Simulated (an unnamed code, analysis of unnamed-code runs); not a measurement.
## Charge state −1 of V_B in MgB2C2 (Pnnm)

One charge state (−1) of a vacancy in MgB2C2 (Pnnm), run in a cell of 60 host atoms with 1 B taken out.

Method: plane-wave PAW DFT, PBEsol; relaxation and single points of a defect supercell at fixed charge in a uniform background, in the unnamed code.

**1. The structure**

The cell holds 59 atoms: 12 Mg, 23 B and 24 C. Its edges and angles: a = 8.528 Å, b = 8.528 Å, c = 8.298 Å, α = 90.0°, β = 90.0°, γ = 65.6°. It derives from MgB2C2 (space group Pnnm). Nearest the centre at fractional (0.307, 0.423, 0.500): C34 at 1.57 Å, C56 at 1.59 Å, C36 at 1.59 Å, Mg21 at 2.42 Å, Mg43 at 2.44 Å, Mg24 at 2.44 Å, B51 at 2.71 Å, B31 at 2.71 Å. The cell carries charge −1.

The host's dielectric constants go in as inputs: (10.49, 6.47, 9.36) for the electrons alone, (15.97, 10.30, 13.23) with the ions, from a response run on this crystal (DFPT, PBEsol) at that run's own cell.

The cell's shortest repeat is 8.3 Å.

**2. Relaxation, PBEsol**

Each atom starts 0.05 Å or so off its site in a random direction: a symmetric start keeps its symmetry, and would miss off-centre moves and Jahn–Teller distortions. Forces are taken at the zone centre alone. The cell holds 1 electron more than the neutral one, with a uniform background that keeps it neutral on the whole.

The input, qm1.relax_smeared/input.yaml:

```yaml
crystal:
  lattice:
    - [4.61713647, 7.17054466, 0.0]
    - [-4.61713647, 7.17054466, 0.0]
    - [0.0, 0.0, 8.29776874]
  atoms:
    - { symbol: Mg, position: [0.0, 0.5, 0.16666667] }
    - { symbol: Mg, position: [0.5, 0.0, 0.16666667] }
    - { symbol: Mg, position: [0.0, 0.0, 0.0] }
    - { symbol: Mg, position: [0.5, 0.5, 0.0] }
    - { symbol: B, position: [0.30686821, 0.42273103, 0.16666667] }
    - { symbol: B, position: [0.80686821, 0.92273103, 0.16666667] }
    - { symbol: B, position: [0.19313179, 0.07726897, 0.16666667] }
    - { symbol: B, position: [0.69313179, 0.57726897, 0.16666667] }
    - { symbol: B, position: [0.42273103, 0.80686821, 0.0] }
    - { symbol: B, position: [0.92273103, 0.30686821, 0.0] }
    - { symbol: B, position: [0.07726897, 0.69313179, 0.0] }
    - { symbol: B, position: [0.57726897, 0.19313179, 0.0] }
    - { symbol: C, position: [0.002565, 0.21825059, 0.16666667] }
    - { symbol: C, position: [0.502565, 0.71825059, 0.16666667] }
    - { symbol: C, position: [0.497435, 0.28174941, 0.16666667] }
    - { symbol: C, position: [0.997435, 0.78174941, 0.16666667] }
    - { symbol: C, position: [0.21825059, 0.502565, 0.0] }
    - { symbol: C, position: [0.71825059, 0.002565, 0.0] }
    - { symbol: C, position: [0.28174941, 0.997435, 0.0] }
    - { symbol: C, position: [0.78174941, 0.497435, 0.0] }
    - { symbol: Mg, position: [0.0, 0.5, 0.5] }
    - { symbol: Mg, position: [0.5, 0.0, 0.5] }
    - { symbol: Mg, position: [0.0, 0.0, 0.33333333] }
    - { symbol: Mg, position: [0.5, 0.5, 0.33333333] }
    - { symbol: B, position: [0.80686821, 0.92273103, 0.5] }
    - { symbol: B, position: [0.19313179, 0.07726897, 0.5] }
    - { symbol: B, position: [0.69313179, 0.57726897, 0.5] }
    - { symbol: B, position: [0.42273103, 0.80686821, 0.33333333] }
    - { symbol: B, position: [0.92273103, 0.30686821, 0.33333333] }
    - { symbol: B, position: [0.07726897, 0.69313179, 0.33333333] }
    - { symbol: B, position: [0.57726897, 0.19313179, 0.33333333] }
    - { symbol: C, position: [0.002565, 0.21825059, 0.5] }
    - { symbol: C, position: [0.502565, 0.71825059, 0.5] }
    - { symbol: C, position: [0.497435, 0.28174941, 0.5] }
    - { symbol: C, position: [0.997435, 0.78174941, 0.5] }
    - { symbol: C, position: [0.21825059, 0.502565, 0.33333333] }
    - { symbol: C, position: [0.71825059, 0.002565, 0.33333333] }
    - { symbol: C, position: [0.28174941, 0.997435, 0.33333333] }
    - { symbol: C, position: [0.78174941, 0.497435, 0.33333333] }
    - { symbol: Mg, position: [0.0, 0.5, 0.83333333] }
    - { symbol: Mg, position: [0.5, 0.0, 0.83333333] }
    - { symbol: Mg, position: [0.0, 0.0, 0.66666667] }
    - { symbol: Mg, position: [0.5, 0.5, 0.66666667] }
    - { symbol: B, position: [0.30686821, 0.42273103, 0.83333333] }
    - { symbol: B, position: [0.80686821, 0.92273103, 0.83333333] }
    - { symbol: B, position: [0.19313179, 0.07726897, 0.83333333] }
    - { symbol: B, position: [0.69313179, 0.57726897, 0.83333333] }
    - { symbol: B, position: [0.42273103, 0.80686821, 0.66666667] }
    - { symbol: B, position: [0.92273103, 0.30686821, 0.66666667] }
    - { symbol: B, position: [0.07726897, 0.69313179, 0.66666667] }
    - { symbol: B, position: [0.57726897, 0.19313179, 0.66666667] }
    - { symbol: C, position: [0.002565, 0.21825059, 0.83333333] }
    - { symbol: C, position: [0.502565, 0.71825059, 0.83333333] }
    - { symbol: C, position: [0.497435, 0.28174941, 0.83333333] }
    - { symbol: C, position: [0.997435, 0.78174941, 0.83333333] }
    - { symbol: C, position: [0.21825059, 0.502565, 0.66666667] }
    - { symbol: C, position: [0.71825059, 0.002565, 0.66666667] }
    - { symbol: C, position: [0.28174941, 0.997435, 0.66666667] }
    - { symbol: C, position: [0.78174941, 0.497435, 0.66666667] }
  host:
    repeats: [1, 1, 3]
    atoms:
      - { symbol: Mg, position: [0.0, 0.5, 0.5] }
      - { symbol: Mg, position: [0.5, 0.0, 0.5] }
      # ... 18 more atoms of the perfect host
total_charge: -1
basis:
  ecutwfc: 420
  xc_grid: 2
hamiltonian:
  xc: pbesol
  pseudopotentials: { kind: paw, paw: { folder: soft_1 }, xc_functional: pbe }
kpoints:
  mp_grid: { grid: [1, 1, 1] }
scf:
  occupations: { method: fermi_dirac, width: 0.01 }
  max_iter: 100
output:
  forces: true
  charged_corrections:
    epsilon: [10.49, 6.47, 9.36]
    static_epsilon: [15.97, 10.3, 13.23]
    defect_position: [0.306868, 0.422731, 0.5]
relax:
  f_tol: 0.01
  max_steps: 80
  random_displacement: { amplitude: 0.05, seed: 4821 }
checkpoint:
  write: "../qm1.relax_smeared.run"
  compress: false
  write_wavefunctions: true
  write_every: 100000
```

Run with:

```console
$ dft run input.yaml --threads 4 --pin off --max-ram 7536MiB --backend cpu --events-out ev --progress --plain --runs-dir out
```

Numbers of over 12 decimals in the logs are rounded to 6 here.

Log:

```text
[... repeated set-up lines and file paths are left out, and long positions are rounded to six places ...]
Engine: dft, aarch64-unknown-linux-gnu
Pseudopotentials: kind: paw
Pseudopotential: Mg, paw, valence charge 10, recommended cutoff 420 eV (normal), soft_1/Mg.paw
Pseudopotential: B, paw, valence charge 3, recommended cutoff 420 eV (normal), soft_1/B.paw
Pseudopotential: C, paw, valence charge 4, recommended cutoff 420 eV (normal), soft_1/C.paw
Functional definition: PBEsol
  exchange = pbesol_x
  correlation = pbesol_c
Crystal: 59 atoms, lattice volume = 549.435 Å³
Basis set: ecut = 420 eV, 10723 PW (Γ), exchange–correlation on 120×120×120 points (8 copies of the dense FFT grid, shifted against one another)
Bands: 202, of which v1, the nominal top of the filled ones, is band 143 counted from 1 (142 counted from 0)
Symmetry: 1 space group operations
k-points: 1
Non-local potential: Mg, projectors of the file, l = 0: 3, l = 1: 2, l = 2: 1
Non-local potential: B, projectors of the file, l = 0: 2, l = 1: 2, l = 2: 1
Non-local potential: C, projectors of the file, l = 0: 2, l = 1: 2, l = 2: 1
PAW form: soft (Blöchl's): semilocal exchange-correlation on the pseudo side does not see the compensation charge
PAW frozen core: Mg, regenerated for the run's functional, and the local potential with it (the file was generated under x = pbe(κ = 0.804, μ = 0.219515), c = pbe(β = 0.066725))
PAW frozen core: B, regenerated for the run's functional, and the local potential with it (the file was generated under x = pbe(κ = 0.804, μ = 0.219515), c = pbe(β = 0.066725))
PAW frozen core: C, regenerated for the run's functional, and the local potential with it (the file was generated under x = pbe(κ = 0.804, μ = 0.219515), c = pbe(β = 0.066725))
PAW one-centre angular grid: Mg, 110 points (default); XC on 64 Gauss nodes
PAW one-centre angular grid: B, 110 points (default); XC on 64 Gauss nodes
PAW one-centre angular grid: C, 110 points (default); XC on 64 Gauss nodes
Initial density: superposition of atomic densities (chi_scale 0.1, normalization cell, long waves kept (reshape's long-wave potential 0.02 eV rms))
Initial wavefunctions: pseudopotential atomic-orbital guess
Functional: x = pbesol(κ = 0.804, μ = 0.123457), c = pbesol(β = 0.046)
SCF iter   1: F=—  HF=-32395.744481 eV  |F-HF|=—  |Δ(HF+E_count)|=         —  Δρ=1.04e-1  dr2=7.43e1  ethr=3.10e-3  ⟨swp⟩=6.0  Hψ=851  notcnv=0  defer=20
preconditioner: auto → Resta (q_TF=auto, 2.447 Å⁻¹)  ε∞=3.9  [insulator: Δε(μ)=0.512 eV  Ē_g=12.870 eV  σ=0.010 eV  W_gap=1.00  n_scr=148 (ndim 8)  ℏωp=21.8 eV  f_vac=0.000  D(μ)=0.00/eV (n_scr^D=0)  ε∞_Penn≈3.9]
SCF iter   2: F=—  HF=-32377.157439 eV  |F-HF|=—  |Δ(HF+E_count)|=    1.86e1  Δρ=5.17e-2  dr2=1.95e1  ethr=3.10e-3  ⟨swp⟩=2.0  Hψ=333  notcnv=0  defer=53
SCF iter   3: F=—  HF=-32370.248709 eV  |F-HF|=—  |Δ(HF+E_count)|=    6.91e0  Δρ=6.21e-3  dr2=3.20e-1  ethr=3.10e-3  ⟨swp⟩=5.0  Hψ=490  notcnv=0  defer=52
SCF iter   4: F=—  HF=-32370.200298 eV  |F-HF|=—  |Δ(HF+E_count)|=   4.84e-2  Δρ=1.72e-3  dr2=1.82e-2  ethr=1.12e-4  ⟨swp⟩=2.0  Hψ=250  notcnv=0  defer=52
SCF iter   5: F=—  HF=-32370.204208 eV  |F-HF|=—  |Δ(HF+E_count)|=   3.91e-3  Δρ=3.92e-4  dr2=1.33e-3  ethr=6.36e-6  ⟨swp⟩=2.0  Hψ=267  notcnv=0  defer=52
SCF iter   6: F=—  HF=-32370.204701 eV  |F-HF|=—  |Δ(HF+E_count)|=   4.94e-4  Δρ=1.12e-4  dr2=8.76e-5  ethr=4.66e-7  ⟨swp⟩=2.0  Hψ=338  notcnv=0  defer=52
SCF iter   7: F=—  HF=-32370.204739 eV  |F-HF|=—  |Δ(HF+E_count)|=   3.73e-5  Δρ=3.65e-5  dr2=9.12e-6  ethr=3.06e-8  ⟨swp⟩=2.0  Hψ=286  notcnv=0  defer=52
SCF iter   8: F=-32370.204738 eV  HF=-32370.204739 eV  |F-HF|=1.21e-6  |Δ(HF+E_count)|=   5.11e-7  Δρ=1.59e-5  dr2=1.75e-6  ethr=8.74e-10  ⟨swp⟩=4.0  Hψ=557  notcnv=0
SCF 1 converged in 8 iterations: F = -32370.204738 eV  dr2 = 1.75e-6
  greatest PAW one-centre occupation: 1.000 electrons in one spin orbital (limit 2), on the Mg atom at site 0 (counted from 0), in its partial waves of l = 0
relax step   1: F+E_penalty+E_count = -32370.20473808 eV  Δ(F+E_penalty+E_count) = +0.000e0 eV  max|allowed force component| = 3.432e0 eV/Å  Δτ_max = 0.0000 Å  (8 SCF iters, dr2 threshold 2.50e-6 eV, accepted)
[... the SCF cycles and remarks between the steps are left out from here to the last step ...]
relax step   2: F+E_penalty+E_count = -32372.04067150 eV  Δ(F+E_penalty+E_count) = -1.836e0 eV  max|allowed force component| = 1.834e0 eV/Å  Δτ_max = 0.1962 Å  (6 SCF iters, dr2 threshold 1.00e-4 eV, accepted)
relax step   3: F+E_penalty+E_count = -32372.68793386 eV  Δ(F+E_penalty+E_count) = -6.473e-1 eV  max|allowed force component| = 5.154e-1 eV/Å  Δτ_max = 0.2000 Å  (6 SCF iters, dr2 threshold 1.00e-4 eV, accepted)
relax step   4: F+E_penalty+E_count = -32372.70877226 eV  Δ(F+E_penalty+E_count) = -2.084e-2 eV  max|allowed force component| = 5.958e-1 eV/Å  Δτ_max = 0.0806 Å  (6 SCF iters, dr2 threshold 2.10e-5 eV, accepted)
relax step   5: F+E_penalty+E_count = -32372.68073583 eV  Δ(F+E_penalty+E_count) = +2.804e-2 eV  max|allowed force component| = 5.760e-1 eV/Å  Δτ_max = 0.2000 Å  (6 SCF iters, dr2 threshold 2.80e-5 eV, rejected (line search))
relax step   6: F+E_penalty+E_count = -32372.79573632 eV  Δ(F+E_penalty+E_count) = -8.696e-2 eV  max|allowed force component| = 8.744e-2 eV/Å  Δτ_max = 0.0587 Å  (6 SCF iters, accepted)
relax step   7: F+E_penalty+E_count = -32372.79751028 eV  Δ(F+E_penalty+E_count) = -1.774e-3 eV  max|allowed force component| = 3.725e-2 eV/Å  Δτ_max = 0.0104 Å  (6 SCF iters, dr2 threshold 4.78e-7 eV, accepted)
SCF iter   1: F=—  HF=-32372.797923 eV  |F-HF|=—  |Δ(HF+E_count)|=         —  Δρ=3.61e-4  dr2=5.23e-4  ethr=3.24e-6  ⟨swp⟩=5.0  Hψ=437  notcnv=0  defer=55
SCF iter   2: F=—  HF=-32372.797860 eV  |F-HF|=—  |Δ(HF+E_count)|=   6.37e-5  Δρ=1.89e-4  dr2=1.34e-4  ethr=1.83e-7  ⟨swp⟩=2.0  Hψ=242  notcnv=0  defer=55
SCF iter   3: F=—  HF=-32372.797860 eV  |F-HF|=—  |Δ(HF+E_count)|=   3.81e-7  Δρ=1.51e-5  dr2=9.89e-7  ethr=4.68e-8  ⟨swp⟩=2.0  Hψ=260  notcnv=0  defer=55
SCF iter   4: F=—  HF=-32372.797933 eV  |F-HF|=—  |Δ(HF+E_count)|=   7.27e-5  Δρ=2.92e-6  dr2=5.87e-8  ethr=3.46e-10  ⟨swp⟩=2.0  Hψ=271  notcnv=0  defer=55
iter 5 did not close the SCF: its close was put off for the readings that it lacked (scf_convergence_deferred on its scf_iter line)
SCF iter   5: F=-32372.797933 eV  HF=-32372.797933 eV  |F-HF|=2.76e-10  |Δ(HF+E_count)|=   1.65e-8  Δρ=7.12e-7  dr2=4.32e-9  ethr=2.05e-11  ⟨swp⟩=2.0  Hψ=281  notcnv=0  defer=55
SCF iter   6: F=-32372.797933 eV  HF=-32372.797933 eV  |F-HF|=1.82e-11  |Δ(HF+E_count)|=   1.24e-9  Δρ=1.54e-7  dr2=1.92e-10  ethr=1.51e-12  ⟨swp⟩=2.0  Hψ=479  notcnv=0
SCF 8 converged in 6 iterations: F = -32372.797933 eV  dr2 = 1.92e-10
relax step   8: F+E_penalty+E_count = -32372.79793283 eV  Δ(F+E_penalty+E_count) = -4.225e-4 eV  max|allowed force component| = 9.615e-3 eV/Å  Δτ_max = 0.0119 Å  (6 SCF iters, accepted)
NSCF: frozen V_eff on 1 k-points
the band table was solved once a step of the walk had ended and its energy, with any forces and stress, was formed, with the checks that follow a solve (927 applications of the Hamiltonian). They found nothing against the state; [...]
SCF converged after 6 iterations
Free energy (F): -32372.797933 eV
Harris-Foulkes:  -32372.797933 eV  (|F-HF|=1.82e-11)
Internal energy: -32372.797933 eV  (E = F + TS)
E sigma→0 (E₀):  -32372.797933 eV
Fermi energy:    8.658915 eV
--- Per-component energies (eV) ---
  E_band       = -3703.980740
  E_kinetic    = 4119.162865
  E_local      = -23628.533612  (includes V_loc(G=0)·N_el)
  E_nonlocal   = 3092.770343
  E_hartree    = 8082.163065
  E_xc         = -2212.515225
  E_vxc        = -2715.719568  (∫ρ·V_xc dr)
  E_paw        = -7500.602951  (= ΣΔE_a)
  E_vpaw       = -735.985599  (= ΣTr[D̂ρ^β])
  E_aug_tail   = -0.001071  (compensation charges beyond the density's cutoff)
  E_ewald      = -14326.792457
  E_core_change = 1.551110  (= ΣΔE_core)
  E_smearing   = -0.000000  (= −TS)
  E_closure    = 0.000000  (closes the sum)
  E_deformation_potential = -16.334658  (in the stress; not in F)
  Σ components = -32372.797933   (vs F -32372.797933, Δ=0.00e0)
--- Forces (eV/Å), atoms counted from 1 ---
  atom   1  Mg     0.00168224     0.00120885     0.00289733
  atom   2  Mg    -0.00019394    -0.00290351    -0.00062639
  [... 18 atoms left out ...]
  atom  21  Mg    -0.00627703    -0.00094823    -0.00112911
  [... 2 atoms left out ...]
  atom  24  Mg    -0.00027121    -0.00232565     0.00734366
  [... 5 atoms left out ...]
  atom  30  B     -0.00001899    -0.00325327     0.00552111
  atom  31  B      0.00034956     0.00539071     0.00034402
  [... 2 atoms left out ...]
  atom  34  C     -0.00614658     0.00208061    -0.00115537
  [... 1 atom left out ...]
  atom  36  C     -0.00218404    -0.00032584    -0.00660930
  [... 6 atoms left out ...]
  atom  43  Mg    -0.00120666    -0.00304018    -0.00961503
  [... 6 atoms left out ...]
  atom  50  B      0.00374744    -0.00410682    -0.00330351
  atom  51  B     -0.00175244     0.00497846    -0.00079834
  [... 4 atoms left out ...]
  atom  56  C     -0.00209172    -0.00201459     0.00544005
  [... 3 atoms left out ...]
  max |Σ_I F_I| component: 7.17e-6 eV/Å
--- Charged-cell corrections in eV (Makov–Payne, q = -1.000 e, ε = [15.970, 10.300, 13.230]) ---
  F (periodic)     = -32372.797933  (uncorrected; the corrections below are reported, never added to it)
  E_corr1          = +0.193788  (monopole, q²α_M/2ε̄L, of the cell on which ε is isotropic)
  F Makov-Payne    = -32372.604145  (F + E_corr1; no measured alignment; for a localised charge, not one spread in a band: unchecked)
  no potential alignment in this run, which stands beside a crystal: run the host's input off dft write-host-input, and read the two finished runs by dft place-levels (neither reads a slab, a wire or a sheet, whose cell leaves a vacuum)
--- Band table (eV) ---
  k-point 0: bands = ["-67.0925", "-67.0885", "-67.0418", "-67.0369", [... 194 left out ...] "16.7050", "16.7349", "16.8391", "16.8694"]
--- Relaxed structure (8 steps of the walk, 7 accepted, 0 SCFs on fresh bases) ---
  F+E_penalty+E_count = -32372.79793283 eV   max|allowed force component| = 9.615e-3 eV/Å
  atoms:
    - { symbol: Mg, position: [-0.011927, 0.506482, 0.166109] }
    - { symbol: Mg, position: [0.497997, 0.002689, 0.168111] }
    [... 18 atoms left out ...]
    - { symbol: Mg, position: [0.032515, 0.475161, 0.500191] }
    [... 2 atoms left out ...]
    - { symbol: Mg, position: [0.479397, 0.505141, 0.341965] }
    [... 5 atoms left out ...]
    - { symbol: B, position: [0.076083, 0.694021, 0.333893] }
    - { symbol: B, position: [0.586012, 0.196405, 0.336429] }
    [... 2 atoms left out ...]
    - { symbol: C, position: [0.541025, 0.286317, 0.500174] }
    [... 1 atom left out ...]
    - { symbol: C, position: [0.205511, 0.511162, 0.315093] }
    [... 6 atoms left out ...]
    - { symbol: Mg, position: [0.479590, 0.505061, 0.658462] }
    [... 6 atoms left out ...]
    - { symbol: B, position: [0.076067, 0.694041, 0.666402] }
    - { symbol: B, position: [0.586037, 0.196363, 0.663890] }
    [... 4 atoms left out ...]
    - { symbol: C, position: [0.205549, 0.511206, 0.685244] }
    [... 3 atoms left out ...]
```

The job ended after 28 s (4 threads of Arm Neoverse V1, shared host; peak memory 0.69 GiB).

Relaxation path:

```
step  energy less that of the first step (eV)  largest force component (eV/Å)
   1                                   0.0000                          3.4318
   2                                  -1.8359                          1.8339
   3                                  -2.4832                          0.5154
   4                                  -2.5040                          0.5958
   5                                  -2.4760                          0.5760
   6                                  -2.5910                          0.0874
   7                                  -2.5928                          0.0372
   8                                  -2.5932                          0.0096
```

Relaxation step 5 was tried and not accepted.

The atoms that moved most (Å, from the sites as typed, ahead of the random displacement, the mean shift of all atoms taken out):

```
atom      dx      dy      dz  length
 C34   0.189   0.347   0.000   0.395
Mg21   0.274   0.057   0.000   0.279
 C36  -0.090  -0.028  -0.153   0.179
 C56  -0.090  -0.027   0.153   0.179
Mg24  -0.110  -0.109   0.070   0.170
Mg43  -0.109  -0.108  -0.069   0.169
Mg22  -0.091   0.063   0.000   0.111
 B51   0.034   0.088  -0.024   0.097
```

The largest force component ends at 0.0096 eV/Å, within the tolerance of 0.01 eV/Å. The energy fell by 2.59 eV, counted from the randomly displaced start.

The atoms nearest to the centre after the run:

```
atom  distance (Å)
 C36         1.769
 C56         1.772
 C34         1.849
Mg21         2.193
Mg24         2.288
Mg43         2.291
 B30         2.713
 B50         2.714
 B31         2.726
 B51         2.728
  B5         2.759
 B44         2.762
```

(Part 1 of 2 ends here.)

[Logs are printed without paths, hosts, clocks, repeated set-up lines and the standing remarks that a program may print on its own settings, such as how far it seeks lower states.]

[Hosts, paths, dates, database ids (printed as entryN), source tags and the programs' standing remarks are cut or masked in the printed files.]

[A defect's name tells the site on which it was built; relaxed atoms can leave that site.]

[For some hosts the program warned that the k-mesh of the response run may be too coarse for force constants and the static dielectric constant; such warnings are not shown here.]
